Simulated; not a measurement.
**Magnetic state of EuCuSb from several starts**

Wanted: the moments of EuCuSb and the energy of each order that was tried.

Program: an electronic-structure code. Level of theory: PBEsol with U = 4.8 eV on Eu f; plane-wave spin-polarised DFT, collinear, default PAW files, self-consistent single point. Results are calculated unless marked as measured.

### 1. Set-up

It takes space group P6_3/mmc (No. 194, hexagonal). The conventional cell has a = 4.474 Å, b = 4.474 Å, c = 8.570 Å, α = 90.00°, β = 90.00°, γ = 120.00°. Eu has 6 Cu at 3.36 Å and 6 Sb at 3.36 Å nearest. Nearest to Cu lie 3 Sb at 2.58 Å and 6 Eu at 3.36 Å. Nearest to Sb lie 3 Cu at 2.58 Å and 6 Eu at 3.36 Å. Farther neighbours are not listed.

### 2. Start 1: ferro ++

The density is converged from the given moments; the state reached depends on that start.

All moments start parallel, the simplest order.

Input file input.yaml:

```yaml
crystal:
  lattice:
    - [4.473840072, 0.0, 0.0]
    - [-2.236920036, 3.8744591548, 0.0]
    - [0.0, 0.0, 8.57021048]
  atoms:
    - { symbol: Eu, position: [0.0, 0.0, 0.0], spin: 7.0 }
    - { symbol: Eu, position: [0.0, 0.0, 0.5], spin: 7.0 }
    - { symbol: Cu, position: [0.33333333, 0.66666667, 0.75] }
    - { symbol: Cu, position: [0.66666667, 0.33333333, 0.25] }
    - { symbol: Sb, position: [0.33333333, 0.66666667, 0.25] }
    - { symbol: Sb, position: [0.66666667, 0.33333333, 0.75] }
magnetization:
  spin_polarized: true
kpoints:
  mp_grid: { grid: [12, 12, 6] }
hamiltonian:
  xc: pbesol
  hubbard:
    sites: [{ species: Eu, l: f, u_eff: 4.8 }]
    projectors: ortho-atomic
scf:
  occupations: { method: fermi_dirac, width: 0.05 }
checkpoint:
  write: ground.run
  compress: false
  write_wavefunctions: false
  write_every: 100000
```

Started as:

```bash
$ dft run input.yaml --threads 4 --pin off --max-ram 8192MiB --backend cpu --events-out ev --progress --plain --runs-dir out
```

Numbers of over 12 decimals in the logs are rounded to 6 here.

The log of the run:

```text
Engine: dft, aarch64-unknown-linux-gnu
Pseudopotentials: kind: paw
Pseudopotential: Eu, paw, valence charge 17, recommended cutoff 420 eV (normal), Eu.paw
Pseudopotential: Cu, paw, valence charge 19, recommended cutoff 420 eV (normal), Cu.paw
Pseudopotential: Sb, paw, valence charge 15, recommended cutoff 420 eV (normal), Sb.paw
Functional definition: PBEsol
  exchange = pbesol_x
  correlation = pbesol_c
Crystal: 6 atoms, lattice volume = 148.554 Å³
Basis set: ecut = 420 eV, 2927 PW (Γ)
Bands: 70, of which v1, the nominal top of the filled ones, is band 51 counted from 1 (50 counted from 0)
Symmetry: 24 space group operations
Space group: P63/mmc (ITA 194), of the structure as read, at distance tolerance 5.3e-5 Å
Magnetic group: BNS 194.263 (UNI 1493), of the structure as read, at distance tolerance 5.3e-5 Å
k-points: 76 of 864
Non-local potential: Eu, projectors of the file, l = 0: 3, l = 1: 2, l = 2: 2, l = 3: 3
Non-local potential: Cu, projectors of the file, l = 0: 3, l = 1: 2, l = 2: 3, l = 3: 1
Non-local potential: Sb, projectors of the file, l = 0: 2, l = 1: 2, l = 2: 2, l = 3: 2
PAW form: soft (Blöchl's): semilocal exchange-correlation on the pseudo side does not see the compensation charge
PAW frozen core: Eu, regenerated for the run's functional, and the local potential with it (the file was generated under x = pbe(κ = 0.804, μ = 0.219515), c = pbe(β = 0.066725))
PAW frozen core: Cu, regenerated for the run's functional, and the local potential with it (the file was generated under x = pbe(κ = 0.804, μ = 0.219515), c = pbe(β = 0.066725))
PAW frozen core: Sb, regenerated for the run's functional, and the local potential with it (the file was generated under x = pbe(κ = 0.804, μ = 0.219515), c = pbe(β = 0.066725))
PAW one-centre angular grid: Eu, 590 points (default); XC on 64 Gauss nodes
PAW one-centre angular grid: Cu, 590 points (default); XC on 64 Gauss nodes
PAW one-centre angular grid: Sb, 590 points (default); XC on 64 Gauss nodes
Initial density: superposition of atomic densities (chi_scale 0.1, normalization cell, long waves kept (reshape's long-wave potential 0.00 eV rms))
Initial wavefunctions: pseudopotential atomic-orbital guess
Functional: x = pbesol(κ = 0.804, μ = 0.123457), c = pbesol(β = 0.046)
SCF iter   1: F=—  HF=-43325.544778 eV  |F-HF|=—  |Δ(HF+E_count)|=         —  Δρ=8.69e-2 (↑8.69e-2 ↓7.39e-2)  dr2=2.67e1  dr2_m=1.03e0  M=14.077 μB ∫|m|=14.368 μB  β_m=0.30  ethr=3.10e-3  ⟨swp⟩=6.1  Hψ=39716  notcnv=0  defer=38
preconditioner: auto → Kerker (q_TF=auto, 2.563 Å⁻¹)  [metal: Δε(μ)=0.034 eV  Ē_g=10.247 eV  σ=0.050 eV  W_gap=0.17  n_scr=36 (ndim 8)  ℏωp=24.0 eV  f_vac=0.000  D(μ)=2.91/eV (n_scr^D=22)]
spin=Collinear: Kerker preconditioning applied to the charge; magnetization (m = ρ↑ − ρ↓) channel mixes plain (no charge-response kernel on spin).
SCF iter   2: F=—  HF=-43325.917920 eV  |F-HF|=—  |Δ(HF+E_count)|=   3.73e-1  Δρ=3.29e-2 (↑3.29e-2 ↓3.13e-2)  dr2=2.12e0  dr2_m=4.33e-1  M=13.902 μB ∫|m|=14.017 μB  β_m=0.27  ethr=3.10e-3  ⟨swp⟩=3.1  Hψ=26024  notcnv=0  defer=1
SCF iter   3: F=—  HF=-43324.572642 eV  |F-HF|=—  |Δ(HF+E_count)|=    1.35e0  Δρ=2.89e-2 (↑2.89e-2 ↓1.61e-2)  dr2=1.56e0  dr2_m=3.53e-1  M=14.047 μB ∫|m|=14.265 μB  β_m=0.44  ethr=2.07e-3  ⟨swp⟩=2.2  Hψ=21988  notcnv=0
SCF iter   4: F=—  HF=-43325.767431 eV  |F-HF|=—  |Δ(HF+E_count)|=    1.19e0  Δρ=2.21e-2 (↑2.21e-2 ↓1.51e-2)  dr2=1.54e0  dr2_m=1.02e-1  M=14.068 μB ∫|m|=14.348 μB  β_m=0.55  ethr=1.53e-3  ⟨swp⟩=3.3  Hψ=23596  notcnv=0  defer=1
SCF iter   5: F=—  HF=-43326.312163 eV  |F-HF|=—  |Δ(HF+E_count)|=   5.45e-1  Δρ=1.08e-2 (↑1.08e-2 ↓3.63e-3)  dr2=3.12e-1  dr2_m=2.65e-2  M=14.045 μB ∫|m|=14.359 μB  β_m=0.58  ethr=1.51e-3  ⟨swp⟩=3.4  Hψ=20104  notcnv=0
SCF iter   6: F=—  HF=-43326.361828 eV  |F-HF|=—  |Δ(HF+E_count)|=   4.97e-2  Δρ=4.73e-3 (↑4.73e-3 ↓3.18e-3)  dr2=8.74e-2  dr2_m=2.84e-3  M=14.034 μB ∫|m|=14.343 μB  β_m=0.79  ethr=3.05e-4  ⟨swp⟩=4.2  Hψ=22999  notcnv=0  defer=2
SCF iter   7: F=—  HF=-43326.358941 eV  |F-HF|=—  |Δ(HF+E_count)|=   2.89e-3  Δρ=1.52e-3 (↑1.52e-3 ↓1.30e-3)  dr2=1.13e-2  dr2_m=1.16e-4  M=14.032 μB ∫|m|=14.324 μB  β_m=0.81  ethr=8.57e-5  ⟨swp⟩=3.9  Hψ=23066  notcnv=0  defer=3
SCF iter   8: F=—  HF=-43326.359246 eV  |F-HF|=—  |Δ(HF+E_count)|=   3.05e-4  Δρ=1.03e-3 (↑1.03e-3 ↓4.62e-4)  dr2=2.04e-3  dr2_m=2.72e-4  M=14.033 μB ∫|m|=14.323 μB  β_m=0.91  ethr=1.11e-5  ⟨swp⟩=2.9  Hψ=19963  notcnv=0  defer=2
SCF iter   9: F=—  HF=-43326.360735 eV  |F-HF|=—  |Δ(HF+E_count)|=   1.49e-3  Δρ=8.93e-4 (↑8.93e-4 ↓2.74e-4)  dr2=1.27e-3  dr2_m=2.41e-4  M=14.034 μB ∫|m|=14.323 μB  β_m=0.95  ethr=2.00e-6  ⟨swp⟩=2.5  Hψ=19835  notcnv=0
SCF iter  10: F=—  HF=-43326.361224 eV  |F-HF|=—  |Δ(HF+E_count)|=   4.89e-4  Δρ=3.86e-4 (↑3.86e-4 ↓6.87e-5)  dr2=2.21e-4  dr2_m=4.54e-5  M=14.035 μB ∫|m|=14.326 μB  β_m=0.94  ethr=1.24e-6  ⟨swp⟩=2.4  Hψ=17782  notcnv=0
SCF iter  11: F=—  HF=-43326.361329 eV  |F-HF|=—  |Δ(HF+E_count)|=   1.05e-4  Δρ=9.45e-5 (↑9.45e-5 ↓5.42e-5)  dr2=2.29e-5  dr2_m=1.61e-6  M=14.035 μB ∫|m|=14.327 μB  β_m=0.84  ethr=2.17e-7  ⟨swp⟩=2.1  Hψ=19587  notcnv=0
Initial density: handed on by an earlier stage of this run
iter 1 solved again at ethr=2.82e-8 eV; its pass at ethr=9.80e-7 eV (dr2=2.88e-5 eV) is discarded
SCF iter   1: F=—  HF=-43326.361373 eV  |F-HF|=—  |Δ(HF+E_count)|=         —  Δρ=2.07e-4 (↑2.07e-4 ↓5.42e-5)  dr2=6.83e-5  dr2_m=1.34e-5  M=14.035 μB ∫|m|=14.326 μB  ethr=2.82e-8  ⟨swp⟩=2.3  Hψ=87571  notcnv=0
iteration 1: the SCF starts in the orbital order of the open f shells that the search before it chose, by its bands or by converging an SCF in each of two, with that order's moments; no other order was found more than 0.2 meV higher (one found slightly lower counts as degenerate)
preconditioner: auto → Kerker (q_TF=auto, 2.563 Å⁻¹)  [metal: Δε(μ)=0.003 eV  Ē_g=10.944 eV  σ=0.050 eV  W_gap=0.01  n_scr=36 (ndim 8)  ℏωp=24.0 eV  f_vac=0.000  D(μ)=0.80/eV (n_scr^D=2)]
spin=Collinear: Kerker preconditioning applied to the charge; magnetization (m = ρ↑ − ρ↓) channel mixes plain (no charge-response kernel on spin).
SCF iter   2: F=—  HF=-43326.361512 eV  |F-HF|=—  |Δ(HF+E_count)|=   1.39e-4  Δρ=4.08e-4 (↑4.08e-4 ↓3.51e-4)  dr2=5.67e-4  dr2_m=1.05e-5  M=14.035 μB ∫|m|=14.327 μB  β_m=0.30  ethr=2.82e-8  ⟨swp⟩=3.0  Hψ=23877  notcnv=0
SCF iter   3: F=—  HF=-43326.361393 eV  |F-HF|=—  |Δ(HF+E_count)|=   1.19e-4  Δρ=1.08e-4 (↑1.08e-4 ↓8.51e-5)  dr2=5.04e-5  dr2_m=2.73e-7  M=14.036 μB ∫|m|=14.328 μB  β_m=0.28  ethr=2.82e-8  ⟨swp⟩=2.9  Hψ=19988  notcnv=0
SCF iter   4: F=—  HF=-43326.361382 eV  |F-HF|=—  |Δ(HF+E_count)|=   1.09e-5  Δρ=4.15e-5 (↑3.42e-5 ↓4.15e-5)  dr2=1.71e-5  dr2_m=6.15e-8  M=14.036 μB ∫|m|=14.328 μB  β_m=0.34  ethr=2.82e-8  ⟨swp⟩=2.2  Hψ=16890  notcnv=0
SCF iter   5: F=—  HF=-43326.361379 eV  |F-HF|=—  |Δ(HF+E_count)|=   3.47e-6  Δρ=2.41e-5 (↑2.02e-5 ↓2.41e-5)  dr2=6.24e-6  dr2_m=1.20e-7  M=14.036 μB ∫|m|=14.328 μB  β_m=0.53  ethr=1.68e-8  ⟨swp⟩=1.0  Hψ=10642  notcnv=0
SCF iter   6: F=—  HF=-43326.361377 eV  |F-HF|=—  |Δ(HF+E_count)|=   1.57e-6  Δρ=1.68e-5 (↑1.68e-5 ↓1.11e-5)  dr2=8.91e-7  dr2_m=4.18e-8  M=14.035 μB ∫|m|=14.328 μB  β_m=0.77  ethr=6.12e-9  ⟨swp⟩=2.1  Hψ=14848  notcnv=0
SCF iter   7: F=-43326.361377 eV  HF=-43326.361377 eV  |F-HF|=1.75e-8  |Δ(HF+E_count)|=   7.09e-8  Δρ=2.57e-6 (↑2.26e-6 ↓2.57e-6)  dr2=4.26e-8  dr2_m=1.34e-10  M=14.035 μB ∫|m|=14.328 μB  ethr=9.80e-11  ⟨swp⟩=2.4  Hψ=32619  notcnv=0
SCF 1 converged in 7 iterations: F = -43326.361377 eV  dr2 = 4.26e-8
  greatest PAW one-centre occupation: 1.000 electrons in one spin orbital (limit 2), on the Eu atom at site 0 (counted from 0), in its partial waves of l = 0
SCF converged after 18 iterations (11 of them in the search for the orbital order of the open f shells)
Magnetization: 14.0354 μB (58.0177 up, 43.9823 down)
Absolute magnetization: 14.3300 μB (∫|ρ↑−ρ↓|, with the PAW one-centre terms)
Spin contamination: 0.0373 ħ² per cell (⟨S²⟩ above its minimum at these occupations)
Per-site moments (μB) at R_I (Å): [(6.927959, 1.384322), (6.927959, 1.384322), (-0.017249, 1.065476), (-0.017249, 1.065476), (-0.033058, 1.065476), (-0.033058, 1.065476)]
Free energy (F): -43326.361377 eV
Harris-Foulkes:  -43326.361377 eV  (|F-HF|=1.75e-8)
Internal energy: -43326.354577 eV  (E = F + TS)
E sigma→0 (E₀):  -43326.357977 eV
Entropy (-TS):   -0.006800 eV (-1.133 meV/atom)
Fermi energy:    11.832702 eV
--- Per-component energies (eV) ---
  E_band       = -1181.303965
  E_kinetic    = 1720.069367
  E_local      = -17445.168422  (includes V_loc(G=0)·N_el)
  E_nonlocal   = 2488.182741
  E_hartree    = 7640.903669
  E_xc         = -802.948255
  E_vxc        = -826.489927  (∫ρ·V_xc dr)
  E_hubbard    = 0.316456  (on-site DFT+U / exact-exchange correction)
  E_vhub       = -32.739637  (the Hubbard potential's part of the band-sum identity)
  E_paw        = -24846.100708  (= ΣΔE_a)
  E_vpaw       = -2366.955183  (= ΣTr[D̂ρ^β])
  E_aug_tail   = 0.000529  (compensation charges beyond the density's cutoff)
  E_ewald      = -12083.859735
  E_core_change = 2.249781  (= ΣΔE_core)
  E_smearing   = -0.006800  (= −TS)
  E_closure    = -0.000000  (closes the sum)
  Σ components = -43326.361377   (vs F -43326.361377, Δ=0.00e0)
Occupation matrices written to <dir>
```

Wall time 76 s (4 threads of Arm Neoverse V2, shared host); peak memory 1.5 GiB.

Site moment by atom:

| atom | site moment (μB) |
| --- | --- |
| Eu1 | 6.93 |
| Eu2 | 6.93 |
| Cu3 | -0.02 |
| Cu4 | -0.02 |
| Sb5 | -0.03 |
| Sb6 | -0.03 |

The run ends ferromagnetic, with moments up to 6.93 μB.

### 3. Start 2: antiferro +−

Opposed moments come next; the k mesh has the same density, so that energies compare.

input.yaml: that of step 2 with these lines changed.

```diff
@@ -7,3 +7,3 @@
     - { symbol: Eu, position: [0.0, 0.0, 0.0], spin: 7.0 }
-    - { symbol: Eu, position: [0.0, 0.0, 0.5], spin: 7.0 }
+    - { symbol: Eu, position: [0.0, 0.0, 0.5], spin: -7.0 }
     - { symbol: Cu, position: [0.33333333, 0.66666667, 0.75] }
```

The log of the run:

```text
[...]
Crystal: 6 atoms, lattice volume = 148.554 Å³
Basis set: ecut = 420 eV, 2927 PW (Γ)
Bands: 70, of which v1, the nominal top of the filled ones, is band 51 counted from 1 (50 counted from 0)
Symmetry: 12 space group operations
[...]
k-points: 100 of 864
[...]
Starting magnetic order: altermagnet, g-wave, bulk spin-momentum locking; spin-degenerate planes through Γ normal to [0 0 1], [1 -1 0], [1 2 0], [2 1 0] of the run's lattice
[...]
SCF iter   1: F=—  HF=-43325.527200 eV  |F-HF|=—  |Δ(HF+E_count)|=         —  Δρ=8.09e-2 (↑8.09e-2 ↓8.09e-2)  dr2=2.69e1  dr2_m=1.02e0  M=0.000 μB ∫|m|=14.096 μB  β_m=0.30  ethr=3.10e-3  ⟨swp⟩=5.9  Hψ=51692  notcnv=0  defer=63
[...]
SCF iter   9: F=-43326.356981 eV  HF=-43326.356981 eV  |F-HF|=4.16e-8  |Δ(HF+E_count)|=   1.48e-8  Δρ=3.23e-6 (↑3.23e-6 ↓2.62e-6)  dr2=4.28e-8  dr2_m=9.30e-10  M=0.000 μB ∫|m|=14.320 μB  ethr=9.80e-11  ⟨swp⟩=3.5  Hψ=35116  notcnv=0
SCF 1 converged in 9 iterations: F = -43326.356981 eV  dr2 = 4.28e-8
[...]
SCF converged after 18 iterations (9 of them in the search for the orbital order of the open f shells)
Magnetization: 0.0000 μB (51.0000 up, 51.0000 down)
Absolute magnetization: 14.3331 μB (∫|ρ↑−ρ↓|, with the PAW one-centre terms)
[...]
Per-site moments (μB) at R_I (Å): [(6.938287, 1.384322), (-6.938279, 1.384322), (-1.7846493014056998e-7, 1.065476), (-1.7846492982897742e-7, 1.065476), (-3.1446447135856444e-7, 1.065476), (-3.144644708646917e-7, 1.065476)]
Free energy (F): -43326.356981 eV
[...]
Internal energy: -43326.350053 eV  (E = F + TS)
E sigma→0 (E₀):  -43326.353517 eV
Entropy (-TS):   -0.006928 eV (-1.155 meV/atom)
Fermi energy:    11.908057 eV
[...]
Occupation matrices written to <dir>
```

Run time: 89 s. Hardware: 4 threads; peak memory 1.8 GiB.

Site moment by atom:

| atom | site moment (μB) |
| --- | --- |
| Eu1 | 6.94 |
| Eu2 | -6.94 |
| Cu3 | 0.00 |
| Cu4 | 0.00 |
| Sb5 | 0.00 |
| Sb6 | 0.00 |

The run ends antiferromagnetic, with moments up to 6.94 μB, 0.733 meV an atom above the first run in free energy.

### 4. Start 3: antiferro q=(0,1/2,0) +−−+

Wavevectors q are in fractions of the reciprocal vectors of the first cell as typed.

The cell is doubled to 12 atoms to hold this order.

input.yaml, the sections that differ from step 3:

```yaml
crystal:
  lattice:
    - [4.473840072, 0.0, 0.0]
    - [-4.473840072, 7.7489183096, 0.0]
    - [0.0, 0.0, 8.57021048]
  atoms:
    - { symbol: Eu, position: [0.0, 0.0, 0.0], spin: 7.0 }
    - { symbol: Eu, position: [0.0, 0.5, 0.0], spin: -7.0 }
    - { symbol: Eu, position: [0.0, 0.0, 0.5], spin: -7.0 }
    - { symbol: Eu, position: [0.0, 0.5, 0.5], spin: 7.0 }
    - { symbol: Cu, position: [0.33333333, 0.333333335, 0.75] }
    - { symbol: Cu, position: [0.33333333, 0.833333335, 0.75] }
    - { symbol: Cu, position: [0.66666667, 0.166666665, 0.25] }
    - { symbol: Cu, position: [0.66666667, 0.666666665, 0.25] }
    - { symbol: Sb, position: [0.33333333, 0.333333335, 0.25] }
    - { symbol: Sb, position: [0.33333333, 0.833333335, 0.25] }
    - { symbol: Sb, position: [0.66666667, 0.166666665, 0.75] }
    - { symbol: Sb, position: [0.66666667, 0.666666665, 0.75] }
kpoints:
  mp_grid: { grid: [12, 6, 6] }
# magnetization, hamiltonian, scf, checkpoint: as in step 3
```

The log of the run:

```text
Engine: dft, aarch64-unknown-linux-gnu
Pseudopotentials: kind: paw
Pseudopotential: Eu, paw, valence charge 17, recommended cutoff 420 eV (normal), Eu.paw
Pseudopotential: Cu, paw, valence charge 19, recommended cutoff 420 eV (normal), Cu.paw
Pseudopotential: Sb, paw, valence charge 15, recommended cutoff 420 eV (normal), Sb.paw
Functional definition: PBEsol
  exchange = pbesol_x
  correlation = pbesol_c
Crystal: 12 atoms, lattice volume = 297.107 Å³
Basis set: ecut = 420 eV, 5823 PW (Γ)
[...]
SCF iter   7: F=—  HF=-86652.707186 eV  |F-HF|=—  |Δ(HF+E_count)|=   2.86e-2  Δρ=1.26e-3 (↑1.26e-3 ↓6.78e-4)  dr2=9.08e-3  dr2_m=7.40e-4  M=-0.001 μB ∫|m|=28.480 μB  β_m=0.75  ethr=1.85e-5  ⟨swp⟩=4.2  Hψ=55349  notcnv=0  defer=9
SCF iter   8: F=—  HF=-86652.707718 eV  |F-HF|=—  |Δ(HF+E_count)|=   5.32e-4  Δρ=4.81e-4 (↑2.62e-4 ↓4.81e-4)  dr2=1.71e-3  dr2_m=9.05e-5  M=0.000 μB ∫|m|=28.475 μB  β_m=0.69  ethr=4.45e-6  ⟨swp⟩=4.0  Hψ=57639  notcnv=0  defer=7
SCF iter   9: F=—  HF=-86652.708115 eV  |F-HF|=—  |Δ(HF+E_count)|=   3.97e-4  Δρ=2.87e-4 (↑2.87e-4 ↓2.52e-4)  dr2=9.25e-4  dr2_m=5.23e-5  M=0.000 μB ∫|m|=28.469 μB  β_m=0.84  ethr=8.39e-7  ⟨swp⟩=2.6  Hψ=52227  notcnv=0  defer=1
```

Elapsed: 5 min, on 4 threads; peak memory 5.9 GiB.

Residual by cycle:

cycle, log10 residual and a bar from the least value:
```
        1        1.7 ##############################
        2        0.8 ########################
        3        0.4 #####################
        4        0.0 ###################
        5       -1.0 #############
        6       -1.4 ##########
        7       -2.0 ######
        8       -2.8 ##
        9       -3.0
```

The run was cut off at its time limit.

After 9 cycles the residual stands at 9.3e-4.

### 5. Start 4: antiferro q=(0,1/2,0) +−+−

This order needs a doubled cell of 12 atoms.

input.yaml: that of step 4 with these lines changed.

```diff
@@ -8,4 +8,4 @@
     - { symbol: Eu, position: [0.0, 0.5, 0.0], spin: -7.0 }
-    - { symbol: Eu, position: [0.0, 0.0, 0.5], spin: -7.0 }
-    - { symbol: Eu, position: [0.0, 0.5, 0.5], spin: 7.0 }
+    - { symbol: Eu, position: [0.0, 0.0, 0.5], spin: 7.0 }
+    - { symbol: Eu, position: [0.0, 0.5, 0.5], spin: -7.0 }
     - { symbol: Cu, position: [0.33333333, 0.333333335, 0.75] }
```

The log of the run:

```text
Engine: dft, aarch64-unknown-linux-gnu
Pseudopotentials: kind: paw
Pseudopotential: Eu, paw, valence charge 17, recommended cutoff 420 eV (normal), Eu.paw
Pseudopotential: Cu, paw, valence charge 19, recommended cutoff 420 eV (normal), Cu.paw
Pseudopotential: Sb, paw, valence charge 15, recommended cutoff 420 eV (normal), Sb.paw
Functional definition: PBEsol
  exchange = pbesol_x
  correlation = pbesol_c
Crystal: 12 atoms, lattice volume = 297.107 Å³
Basis set: ecut = 420 eV, 5823 PW (Γ)
[...]
SCF iter   9: F=—  HF=-86652.709916 eV  |F-HF|=—  |Δ(HF+E_count)|=   6.66e-3  Δρ=7.95e-4 (↑7.95e-4 ↓7.85e-4)  dr2=5.25e-3  dr2_m=2.66e-5  M=-0.000 μB ∫|m|=28.551 μB  β_m=0.76  ethr=1.40e-5  ⟨swp⟩=2.2  Hψ=44763  notcnv=0  defer=1
SCF iter  10: F=—  HF=-86652.711527 eV  |F-HF|=—  |Δ(HF+E_count)|=   1.61e-3  Δρ=5.05e-4 (↑3.99e-4 ↓5.05e-4)  dr2=1.44e-3  dr2_m=1.98e-4  M=-0.000 μB ∫|m|=28.541 μB  β_m=0.88  ethr=2.57e-6  ⟨swp⟩=2.4  Hψ=52754  notcnv=0  defer=1
Error: SIGTERM received: cancelled by the caller after 10 completed SCF iterations
```

Elapsed: 5 min, on 4 threads; peak memory 5.8 GiB.

Residual by cycle:

cycle, log10 residual and a bar from the least value:
```
        1        1.7 ##############################
        2        0.8 ########################
        3        0.4 #####################
        4        0.1 ###################
        5       -0.8 #############
        6       -1.3 ##########
        7       -1.5 #########
        8       -1.5 #########
        9       -2.3 ####
       10       -2.8
```

The run was cut off at its time limit.

After 10 cycles the residual stands at 0.0014.

The program's message: “Error: SIGTERM received: cancelled by the caller after 10 completed SCF iterations”

(Continued in part 2 of 2.)

[Logs and program files are shortened in this print: banners, set-up blocks, solver, clock and traceback lines can be left out without a mark of their own.]

[Logs are printed without paths, hosts, clocks, repeated set-up lines and the standing remarks that a program may print on its own settings, such as how far it seeks lower states.]

[Hosts, paths, dates, database ids (printed as entryN), source tags and the programs' standing remarks are cut or masked in the printed files.]

[Where a cell is said to come from a database of computed structures, the database is the Materials Project.]
